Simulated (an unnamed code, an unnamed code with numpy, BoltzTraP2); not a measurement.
CdS (Hawleyite), space group F-43m: electron mobility against temperature.

Level of theory: DFT PBEsol, scalar-relativistic, plane waves, PAW, in the unnamed code with numpy post-processing. Settings: masses from DFT PBEsol, scalar-relativistic, plane waves, PAW, coupling from DFT PBEsol, scalar-relativistic, plane waves, PAW, ε∞ 6.437, ε static 9.959, LO energy 35.58 meV, effective (Hellwarth-Biaggio B), longitudinal modulus 86.7 GPa, potential reference deepest semicore band, electron DOS mass 0.112 m_e, one valley and band, electron conductivity mass 0.112 m_e, electron valleys or bands 1, electron deformation potential 4.02 eV (0.5 at least), hole DOS mass 1.05 m_e, one valley and band, hole conductivity mass 0.826 m_e, hole valleys or bands 3, hole deformation potential 4.38 eV (0.5 at least). The relaxation-time mobilities include in-scattering, computed again from the inputs after a first pass without it. The continuum model cannot tell whether a carrier traps itself on a few atoms, as holes do in many halides and oxides. Two models stand side by side: the polaron model dresses the carrier and counts polar modes alone, while the relaxation-time model keeps the bare mass and adds acoustic and impurity scattering, so their mobilities need not agree. Hellwarth's formula also reads low where kT is well under the phonon energy, by about 3kT/2ħω.

Models at n = N_ionised = 1e16 cm^-3; no intervalley or optical deformation scattering. Electron mobility against temperature; values in cm²/Vs:

```
temperature (K)  Hellwarth polaron  acoustic  polar optical  impurity  total
            100               7240     4.0e5          27700     24100   9350
            150               2460     2.2e5           5980     36800   4070
            200               1460     1.4e5           2630     50600   2170
            300                867     78000           1150     80800   1060
            400                658     50700            773     1.1e5    740
            500                551     36300            618     1.5e5    597
            700                437     21900            480     2.3e5    465
```

Q: Describe the result.

More phonons scatter more, so the phonon-limited mobility falls as the temperature rises. The electron mobility is 867 cm²/Vs at 300 K (Hellwarth polaron); 78000 cm²/Vs at 300 K (acoustic), going as T^-1.5 above 200 K; 1150 cm²/Vs at 300 K (polar optical).

Measured cost of this study's runs, whether or not they are used above (CdS, 2 atoms), all on 4 threads of Arm Neoverse V2, shared host:

| program | run | level | k-mesh | cutoff | dense mesh | runs | wall time |
| --- | --- | --- | --- | --- | --- | --- | --- |
| unnamed code | SCF | PBEsol | 6×6×6 to 8×8×8 | 420 eV to 1387.8 eV | – | 4 | 0.49 to 3.5 s each |
| unnamed code | SCF, dense-mesh levels and bands, from a saved state | PBEsol | 8×8×8 | 420 eV to 1387.8 eV | 16×16×16 to 20×20×20 | 3 | 3.4 to 21 s each |
| unnamed code | SCF and states at listed k-points, from a saved state | PBEsol | 8×8×8 | 420 eV to 1387.8 eV | – | 3 | 2.5 to 15 s each |
| BoltzTraP2 | BoltzTraP2 interpolation and integration | PBEsol | – | – | 16×16×16 to 20×20×20 | 3 | 3.4 to 4.9 s each |
| unnamed code | SCF and states at listed k-points | PBEsol | 6×6×6 | 420 eV | – | 8 | 0.75 to 1.1 s each |
| unnamed code | relaxation of atoms and states at listed k-points | PBEsol | 6×6×6 | 420 eV | – | 4 | 3 to 3.1 s each |
| unnamed code | DFPT phonons | PBEsol | 8×8×8 | 420 eV | – | 1 | 19 s |
| unnamed code | SCF | LDA | 8×8×8 | 420 eV | – | 1 | 0.79 s |
| unnamed code | SCF, dense-mesh levels and bands, from a saved state | LDA | 8×8×8 | 420 eV | 16×16×16 | 1 | 3.4 s |
| unnamed code | SCF and states at listed k-points, from a saved state | LDA | 8×8×8 | 420 eV | – | 1 | 2.4 s |
| BoltzTraP2 | BoltzTraP2 interpolation and integration | LDA | – | – | 16×16×16 | 1 | 4.4 s |
| unnamed code | SCF and states at listed k-points | LDA | 6×6×6 | 420 eV | – | 4 | 0.72 to 1 s each |
| unnamed code | relaxation of atoms and states at listed k-points | LDA | 6×6×6 | 420 eV | – | 2 | 3 s each |
| unnamed code | SCF | PBE | 8×8×8 | 420 eV | – | 1 | 0.78 s |
| unnamed code | SCF, dense-mesh levels and bands, from a saved state | PBE | 8×8×8 | 420 eV | 16×16×16 | 1 | 3.4 s |
| unnamed code | SCF and states at listed k-points, from a saved state | PBE | 8×8×8 | 420 eV | – | 1 | 2.5 s |
| unnamed code | SCF and states at listed k-points | PBE | 6×6×6 | 420 eV | – | 4 | 0.71 to 1 s each |
| unnamed code | relaxation of atoms and states at listed k-points | PBE | 6×6×6 | 420 eV | – | 2 | 3.1 s each |
| unnamed code | SCF | r2SCAN | 8×8×8 | 500 eV | – | 1 | 1.9 s |
| unnamed code | SCF, dense-mesh levels and bands, from a saved state | r2SCAN | 8×8×8 | 500 eV | 14×14×14 | 1 | 5.6 s |
| unnamed code | SCF and states at listed k-points, from a saved state | r2SCAN | 8×8×8 | 500 eV | – | 1 | 4.8 s |
| BoltzTraP2 | BoltzTraP2 interpolation and integration | r2SCAN | – | – | 14×14×14 | 1 | 3.6 s |
| unnamed code | SCF and states at listed k-points | r2SCAN | 6×6×6 | 500 eV | – | 4 | 1.6 to 2.5 s each |
| unnamed code | relaxation of atoms and states at listed k-points | r2SCAN | 6×6×6 | 500 eV | – | 2 | 8.8 to 9 s each |
| unnamed code | SCF | PBEsol, spin-orbit | 8×8×8 | 420 eV | – | 1 | 3.3 s |
| unnamed code | SCF, dense-mesh levels and bands, from a saved state | PBEsol, spin-orbit | 8×8×8 | 420 eV | 14×14×14 | 1 | 15 s |
| unnamed code | SCF and states at listed k-points, from a saved state | PBEsol, spin-orbit | 8×8×8 | 420 eV | – | 1 | 12 s |
| BoltzTraP2 | BoltzTraP2 interpolation and integration | PBEsol, spin-orbit | – | – | 14×14×14 | 1 | 3.8 s |
| unnamed code | SCF and states at listed k-points | PBEsol, spin-orbit | 6×6×6 | 420 eV | – | 4 | 2.5 to 4 s each |
| unnamed code | relaxation of atoms and states at listed k-points | PBEsol, spin-orbit | 6×6×6 | 420 eV | – | 2 | 11 s each |
| unnamed code | SCF | r2SCAN, spin-orbit | 8×8×8 | 500 eV | – | 1 | 8.5 s |
| unnamed code | SCF, dense-mesh levels and bands, from a saved state | r2SCAN, spin-orbit | 8×8×8 | 500 eV | 14×14×14 | 1 | 28 s |
| unnamed code | SCF and states at listed k-points, from a saved state | r2SCAN, spin-orbit | 8×8×8 | 500 eV | – | 1 | 23 s |
| BoltzTraP2 | BoltzTraP2 interpolation and integration | r2SCAN, spin-orbit | – | – | 14×14×14 | 1 | 3.8 s |
| unnamed code | cell relaxation | PBEsol | 8×8×8 | 420 eV | – | 1 | 2.3 s |
| unnamed code | cell relaxation | PBE+D3(BJ) | 8×8×8 | 420 eV | – | 1 | 2.6 s |
| unnamed code | SCF | PBE+D3(BJ) | 8×8×8 | 420 eV | – | 1 | 0.78 s |
| unnamed code | SCF, dense-mesh levels and bands, from a saved state | PBE+D3(BJ) | 8×8×8 | 420 eV | 16×16×16 | 1 | 3.4 s |
| unnamed code | SCF and states at listed k-points, from a saved state | PBE+D3(BJ) | 8×8×8 | 420 eV | – | 1 | 2.4 s |

[Launcher and loader lines and one remark on files are left out of these logs.]

[Logs are printed without paths, hosts, clocks, repeated set-up lines and the standing remarks that a program may print on its own settings, such as how far it seeks lower states.]

[Hosts, paths, dates, database ids (printed as entryN), source tags and the programs' standing remarks are cut or masked in the printed files.]
